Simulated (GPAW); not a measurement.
# Quasiparticle gap of GaS (P6_3/mmc) in GPAW

How does a plane-wave GW calculation on GaS (P6_3/mmc) run from the first input to the gap?

Method: LDA and many-body steps on it, plane waves, in GPAW 26.7.0.

**Experimental background.**

- Gap 3.05 eV: direct gap; 77 K; bulk crystal (earlier work) (quoted in “Vapor-liquid-solid growth of highly-mismatched semiconductor nanowires with high-fidelity van der Waals layer stacking”, 2022, arxiv:2211.03366).

- Gap 2.52 eV: optical gap from photocurrent edge; photoconductivity spectroscopy; bulk crystal (thick flake, 300-350 nm, on Au electrodes) (“Growth and Liquid-Phase Exfoliation of GaSe1−xSx Crystals”, 2022, pmc:9605154).

- Gap 2.58 eV: indirect gap from Tauc plot; optical absorption, Tauc plot; 300 K; bulk crystal (layered crystal grown by chemical vapour transport with I2) (“Photoelectric Properties of GaS1−xSex (0 ≤ x ≤ 1) Layered Crystals”, 2024, pmc:11054839).

Report form: the programs' logs are mostly left out.

## Step 1: Starting point

It takes space group P6_3/mmc (No. 194, hexagonal). Conventional cell: a = 3.585 Å, b = 3.585 Å, c = 15.500 Å, α = 90.00°, β = 90.00°, γ = 120.00°. Nearest to Ga lie 3 S at 2.34 Å and 1 Ga at 2.48 Å. S has 3 Ga at 2.34 Å nearest. Farther neighbours and most contacts between anions are not listed.

As a file:

```cif
data_structure
_symmetry_space_group_name_H-M 'P6_3/mmc'
_symmetry_Int_Tables_number 194
_cell_length_a 3.5850
_cell_length_b 3.5850
_cell_length_c 15.5000
_cell_angle_alpha 90.000
_cell_angle_beta 90.000
_cell_angle_gamma 120.000
_cell_volume 172.52
loop_
_atom_site_label
_atom_site_type_symbol
_atom_site_symmetry_multiplicity
_atom_site_Wyckoff_symbol
_atom_site_fract_x
_atom_site_fract_y
_atom_site_fract_z
_atom_site_occupancy
Ga1 Ga 4 f 0.33333 0.66667 0.17000 1
S1 S 4 f 0.33333 0.66667 0.60000 1
```

The cell and positions come from the Crystallography Open Database and are kept as given unless a step says otherwise.

## Step 2: Ground state

This step: GPAW 26.7.0; DFT, LDA, plane waves, PAW.

The ground-state density comes first.

File run.py:

```python
import json
import numpy as np
from gpaw.mpi import world
from ase import Atoms
from gpaw import GPAW, PW, FermiDirac

atoms = Atoms(['Ga', 'Ga', 'Ga', 'Ga', 'S', 'S', 'S', 'S'],
    cell=[[3.5850000000, 0.0000000000, 0.0000000000],
      [-1.7925000000, 3.1047010726, 0.0000000000],
      [0.0000000000, 0.0000000000, 15.5000000000]],
    scaled_positions=[[0.3333333333, 0.6666666667, 0.1700000000],
      [0.6666666667, 0.3333333333, 0.6700000000],
      [0.3333333333, 0.6666666667, 0.3300000000],
      [0.6666666667, 0.3333333333, 0.8300000000],
      [0.3333333333, 0.6666666667, 0.6000000000],
      [0.6666666667, 0.3333333333, 0.1000000000],
      [0.3333333333, 0.6666666667, 0.9000000000],
      [0.6666666667, 0.3333333333, 0.4000000000]],
    pbc=(True, True, True))
calc = GPAW(mode=PW(450),
    xc='LDA',
    kpts={'size': (6, 6, 2), 'gamma': True},
    occupations=FermiDirac(0.001),
    nbands=-10,
    convergence={'density': 1e-6, 'bands': -3},
    maxiter=100,
    txt='gs.txt')
atoms.calc = calc
res = {'energy': atoms.get_potential_energy()}
kpts = calc.get_ibz_k_points()
res['kpts'] = kpts
res['eigenvalues'] = [calc.get_eigenvalues(kpt=k) for k in range(len(kpts))]
res['n_electrons'] = calc.get_number_of_electrons()
calc.write('gs.gpw')

if world.rank == 0:
    with open('result.json', 'w') as f:
        json.dump(res, f, default=lambda x: x.tolist())
```

On the command line:

```
> mpirun -n 8 gpaw python run.py
```

The job ended after 13 s (8 MPI ranks of Arm Neoverse V1, shared host; peak memory 1.5 GiB).

This step gave:

| Property | Result |
| --- | --- |
| total energy | -38.13 eV |
| gap | 1.421 eV |
| k of the valence top | 0, 0, 0 |
| k of the conduction bottom | 0.5, 0.5, 0 |
| least direct gap | 1.426 eV |

The gap is indirect, with the least direct gap 0.005 eV higher.

## Step 3: Bands along the symmetry lines

Levels along a band path, at the cheap level, show where the edges lie and whether the meshes to come will hold them.

File run.py:

```python
import json
import numpy as np
from gpaw.mpi import world
from gpaw import GPAW

path = [[0.000000, 0.000000, 0.000000],
    [0.062500, 0.000000, 0.000000],
    [0.125000, 0.000000, 0.000000],
    [0.187500, 0.000000, 0.000000],
    [0.250000, 0.000000, 0.000000],
    [0.312500, 0.000000, 0.000000],
    [0.375000, 0.000000, 0.000000],
    [0.437500, 0.000000, 0.000000],
    [0.500000, 0.000000, 0.000000],
    [0.479167, 0.041667, 0.000000],
    [0.458333, 0.083333, 0.000000],
    [0.437500, 0.125000, 0.000000],
    [0.416667, 0.166667, 0.000000],
    [0.395833, 0.208333, 0.000000],
    [0.375000, 0.250000, 0.000000],
    [0.354167, 0.291667, 0.000000],
    [0.333333, 0.333333, 0.000000],
    [0.291667, 0.291667, 0.000000],
    [0.250000, 0.250000, 0.000000],
    [0.208333, 0.208333, 0.000000],
    [0.166667, 0.166667, 0.000000],
    [0.125000, 0.125000, 0.000000],
    [0.083333, 0.083333, 0.000000],
    [0.041667, 0.041667, 0.000000],
    [0.000000, 0.000000, 0.000000],
    [0.000000, 0.000000, 0.062500],
    [0.000000, 0.000000, 0.125000],
    [0.000000, 0.000000, 0.187500],
    [0.000000, 0.000000, 0.250000],
    [0.000000, 0.000000, 0.312500],
    [0.000000, 0.000000, 0.375000],
    [0.000000, 0.000000, 0.437500],
    [0.000000, 0.000000, 0.500000],
    [0.062500, 0.000000, 0.500000],
    [0.125000, 0.000000, 0.500000],
    [0.187500, 0.000000, 0.500000],
    [0.250000, 0.000000, 0.500000],
    [0.312500, 0.000000, 0.500000],
    [0.375000, 0.000000, 0.500000],
    [0.437500, 0.000000, 0.500000],
    [0.500000, 0.000000, 0.500000],
    [0.479167, 0.041667, 0.500000],
    [0.458333, 0.083333, 0.500000],
    [0.437500, 0.125000, 0.500000],
    [0.416667, 0.166667, 0.500000],
    [0.395833, 0.208333, 0.500000],
    [0.375000, 0.250000, 0.500000],
    [0.354167, 0.291667, 0.500000],
    [0.333333, 0.333333, 0.500000],
    [0.291667, 0.291667, 0.500000],
    [0.250000, 0.250000, 0.500000],
    [0.208333, 0.208333, 0.500000],
    [0.166667, 0.166667, 0.500000],
    [0.125000, 0.125000, 0.500000],
    [0.083333, 0.083333, 0.500000],
    [0.041667, 0.041667, 0.500000],
    [0.000000, 0.000000, 0.500000],
    [0.500000, 0.000000, 0.500000],
    [0.500000, 0.000000, 0.437500],
    [0.500000, 0.000000, 0.375000],
    [0.500000, 0.000000, 0.312500],
    [0.500000, 0.000000, 0.250000],
    [0.500000, 0.000000, 0.187500],
    [0.500000, 0.000000, 0.125000],
    [0.500000, 0.000000, 0.062500],
    [0.500000, 0.000000, 0.000000],
    [0.333333, 0.333333, 0.500000],
    [0.333333, 0.333333, 0.437500],
    [0.333333, 0.333333, 0.375000],
    [0.333333, 0.333333, 0.312500],
    [0.333333, 0.333333, 0.250000],
    [0.333333, 0.333333, 0.187500],
    [0.333333, 0.333333, 0.125000],
    [0.333333, 0.333333, 0.062500],
    [0.333333, 0.333333, 0.000000]]
calc = GPAW('gs.gpw').fixed_density(kpts=path,
    symmetry='off',
    nbands=28,
    convergence={'bands': 24},
    txt='bands.txt')
res = {}
kpts = calc.get_ibz_k_points()
res['kpts'] = kpts
res['eigenvalues'] = [calc.get_eigenvalues(kpt=k) for k in range(len(kpts))]
res['n_electrons'] = calc.get_number_of_electrons()

if world.rank == 0:
    with open('result.json', 'w') as f:
        json.dump(res, f, default=lambda x: x.tolist())
```

On the command line:

```
> mpirun -n 8 gpaw python run.py
```

It took 25 s on 8 MPI ranks; peak memory 1.8 GiB; 3.2 min of CPU time.

This step gave:

| Quantity | Value |
| --- | --- |
| gap | 1.420 eV |
| k of the valence top | 0, 0, 0 |
| k of the conduction bottom | 0.5, 0, 0.0625 |
| least direct gap | 1.426 eV |

The gap is 1.420 eV, −0.001 eV from the run before at this level.

Electronic bands along the path, in eV, zero at the top of the highest filled band:

```csv
point,band 15,band 16,band 17,band 18,band 19,band 20,band 21,band 22
Γ,-1.54,-1.46,-1.46,0.00,1.43,2.17,2.63,2.85
halfway,-2.28,-2.11,-1.04,-0.60,2.19,2.61,2.64,2.72
M,-2.63,-2.38,-2.26,-1.67,1.42,1.48,1.92,2.21
halfway,-2.73,-2.26,-2.20,-1.67,2.15,2.17,2.31,2.97
K,-2.39,-2.39,-1.98,-1.98,1.63,2.20,3.04,3.04
halfway,-2.72,-2.34,-0.98,-0.78,2.84,3.00,3.10,3.23
Γ,-1.54,-1.46,-1.46,0.00,1.43,2.17,2.63,2.85
halfway,-1.47,-1.47,-1.30,-0.26,1.61,2.11,2.65,2.80
A,-1.49,-1.49,-0.78,-0.78,1.91,1.91,2.72,2.72
halfway,-2.16,-2.16,-0.76,-0.76,2.35,2.35,2.70,2.70
L,-2.60,-2.60,-1.96,-1.96,1.63,1.63,1.87,1.87
halfway,-2.46,-2.46,-1.88,-1.88,2.16,2.16,2.59,2.59
H,-2.59,-2.59,-1.85,-1.85,1.87,1.87,2.92,2.92
halfway,-2.78,-2.78,-0.84,-0.84,2.95,2.95,3.14,3.14
A,-1.49,-1.49,-0.78,-0.78,1.91,1.91,2.72,2.72
jump to L,-2.60,-2.60,-1.96,-1.96,1.63,1.63,1.87,1.87
halfway,-2.65,-2.44,-2.17,-1.76,1.46,1.62,1.83,2.11
M,-2.63,-2.38,-2.26,-1.67,1.42,1.48,1.92,2.21
jump to H,-2.59,-2.59,-1.85,-1.85,1.87,1.87,2.92,2.92
halfway,-2.49,-2.49,-1.91,-1.91,1.70,2.09,2.98,2.98
K,-2.39,-2.39,-1.98,-1.98,1.63,2.20,3.04,3.04
```

## Step 4: Empty states on the mesh, 6×6×2 mesh, 401 bands

The sums over transitions need many empty states on a uniform mesh; this step solves for them.

File run.py:

```python
import json
import numpy as np
from gpaw.mpi import world
from gpaw import GPAW

calc = GPAW('gs.gpw').fixed_density(kpts={'size': (6, 6, 2), 'gamma': True},
    parallel={'domain': 1, 'band': 1},
    txt='nscf.txt')
calc.diagonalize_full_hamiltonian(nbands=401)
calc.write('full.gpw', mode='all')
res = {}
kpts = calc.get_ibz_k_points()
res['kpts'] = kpts
res['eigenvalues'] = [calc.get_eigenvalues(kpt=k) for k in range(len(kpts))]
res['n_electrons'] = calc.get_number_of_electrons()

if world.rank == 0:
    with open('result.json', 'w') as f:
        json.dump(res, f, default=lambda x: x.tolist())
```

On the command line:

```
> mpirun -n 8 gpaw python run.py
```

Wall time 2.7 min (8 MPI ranks); peak memory 10 GiB.

Numbers from this step:

| Item | Value |
| --- | --- |
| gap | 1.421 eV |
| k of the valence top | 0, 0, 0 |
| k of the conduction bottom | 0.5, 0.5, 0 |
| least direct gap | 1.426 eV |
| k points computed | 14 |
| lowest point of the top converged band, above the valence top | 89.0685 eV |

On this mesh the gap is 1.421 eV.

## Step 5: Screening and self-energy, 6×6×2 mesh, 391 bands, screening to 100 eV

G0W0 replaces the xc potential by the self-energy, built once from these orbitals. Only a window of levels is corrected, while the sums run over the empty bands that the input names.

This step: G0W0 on LDA, plane waves, PAW.

File run.py:

```python
import json
import numpy as np
from gpaw.mpi import world
from gpaw.response.g0w0 import G0W0

gw = G0W0('full.gpw',
    filename='gw',
    kpts=[0, 12],
    bands=(16, 20),
    ecut=100,
    nbands=391,
    integrate_gamma='WS',
    ppa=True)
gw.calculate()
res = {mode: {k: v for k, v in r.items() if k != 'sigma_eskwn'}
       for mode, r in gw.all_results.items()}

if world.rank == 0:
    with open('result.json', 'w') as f:
        json.dump(res, f, default=lambda x: x.tolist())
```

On the command line:

```
> mpirun -n 8 gpaw python run.py
```

Elapsed: 9.8 min, on 8 MPI ranks; peak memory 4.9 GiB; 68 min of CPU time.

This step gave:

| Quantity | Value |
| --- | --- |
| G0W0 gap on the points computed | 2.323 eV |
| least direct G0W0 gap on the computed points | 2.849 eV |
| Z at the valence top | 0.7787 |
| Z at the conduction bottom | 0.8034 |
| starting gap on the mesh | 1.421 eV |
| k of the valence top | 0, 0, 0 |
| k of the conduction bottom | 0.5, 0.5, 0 |

The gap on the mesh goes from 1.42 eV to 2.32 eV, a correction of +0.90 eV.

Limits: finite bands, cutoff and mesh; no spin-orbit coupling. v1 is the top filled band, c1 the lowest empty one. Levels before and after the correction, in eV, zero at the valence-band top of each column:

```csv
,conduction bottom,valence top
Kohn-Sham,1.42,0.00
G0W0,2.32,0.00
```

```csv
,level,energy (eV)
Kohn-Sham,Γ v2,-1.460
Kohn-Sham,Γ v1,0.000
Kohn-Sham,Γ c1,1.426
Kohn-Sham,Γ c2,2.173
Kohn-Sham,(0.5 0.5 0) v2,-2.258
Kohn-Sham,(0.5 0.5 0) v1,-1.673
Kohn-Sham,(0.5 0.5 0) c1,1.421
Kohn-Sham,(0.5 0.5 0) c2,1.480
G0W0,Γ v2,-1.502
G0W0,Γ v1,0.000
G0W0,Γ c1,2.849
G0W0,Γ c2,3.584
G0W0,(0.5 0.5 0) v2,-2.328
G0W0,(0.5 0.5 0) v1,-1.712
G0W0,(0.5 0.5 0) c1,2.323
G0W0,(0.5 0.5 0) c2,2.838
```

## Step 6: Where the time went

Times are wall times on 8 MPI ranks of Arm Neoverse V1, shared host, good to a factor of about two.

```csv
step,time,share,memory (GiB)
ground state,13 s,2 %,1.5
bands along the symmetry lines,25 s,3 %,1.8
empty states on the mesh,2.7 min,21 %,10
screening and self-energy,9.8 min,75 %,4.9
```

## Step 7: Results

```
LDA gap              : 1.42 eV, indirect (only 6 meV under the direct gap)
G0W0 gap on the mesh : 2.32 eV
GW settings          : 6×6×2 mesh, 391 bands, screening to 100 eV, Godby-Needs plasmon pole
known limits         : not at the basis limit; no spin-orbit coupling
```

In words: G0W0 moves the gap on the mesh from 1.42 eV to 2.32 eV (+0.90 eV), with Z of 0.78 and 0.80 at the edges. Only 2 of the mesh's irreducible points were corrected, so a valley elsewhere could overtake. The dearest step here is «screening and self-energy». Against experiment, by G0W0@LDA: the direct gap of 2.85 eV lies −0.20 eV from the measured 3.05 eV (direct, 77 K, quoted 2022); the gap of 2.32 eV lies −0.20 eV from the measured 2.52 eV (optical, 2022); the gap of 2.32 eV lies −0.26 eV from the measured 2.58 eV (indirect, 300 K, 2024). An exciton line or allowed optical edge lies below the quasiparticle gap by the binding energy; a forbidden edge can push the onset above it. The calculation has static nuclei and no excitons; a measured gap holds zero-point and thermal motion, which mostly lowers it. Bands and cutoff are finite, so the gap is not at the basis limit. The miss can reach some tenths of an eV and take either sign; the mesh is an error of its own. These stock PAW sets were not made for GW; the filled d or f shell of Ga lies in the frozen core, which bears on start and correction. In the G0W0 run levels were corrected at 2 k points alone, so a gap called «on the mesh» is the least over those, and an edge elsewhere would be missed. The many-body steps are scalar-relativistic: spin-orbit coupling is not in them.

[Paths, hosts, dates, memory and timing lines, banners, echoed tables and standing remarks are left out of the program output.]

[Logs are printed without paths, hosts, clocks, repeated set-up lines and the standing remarks that a program may print on its own settings, such as how far it seeks lower states.]

[Runs of the session that timed out or met a known fault of the program may be left out.]

[Hosts, paths, dates, database ids (printed as entryN), source tags and the programs' standing remarks are cut or masked in the printed files.]
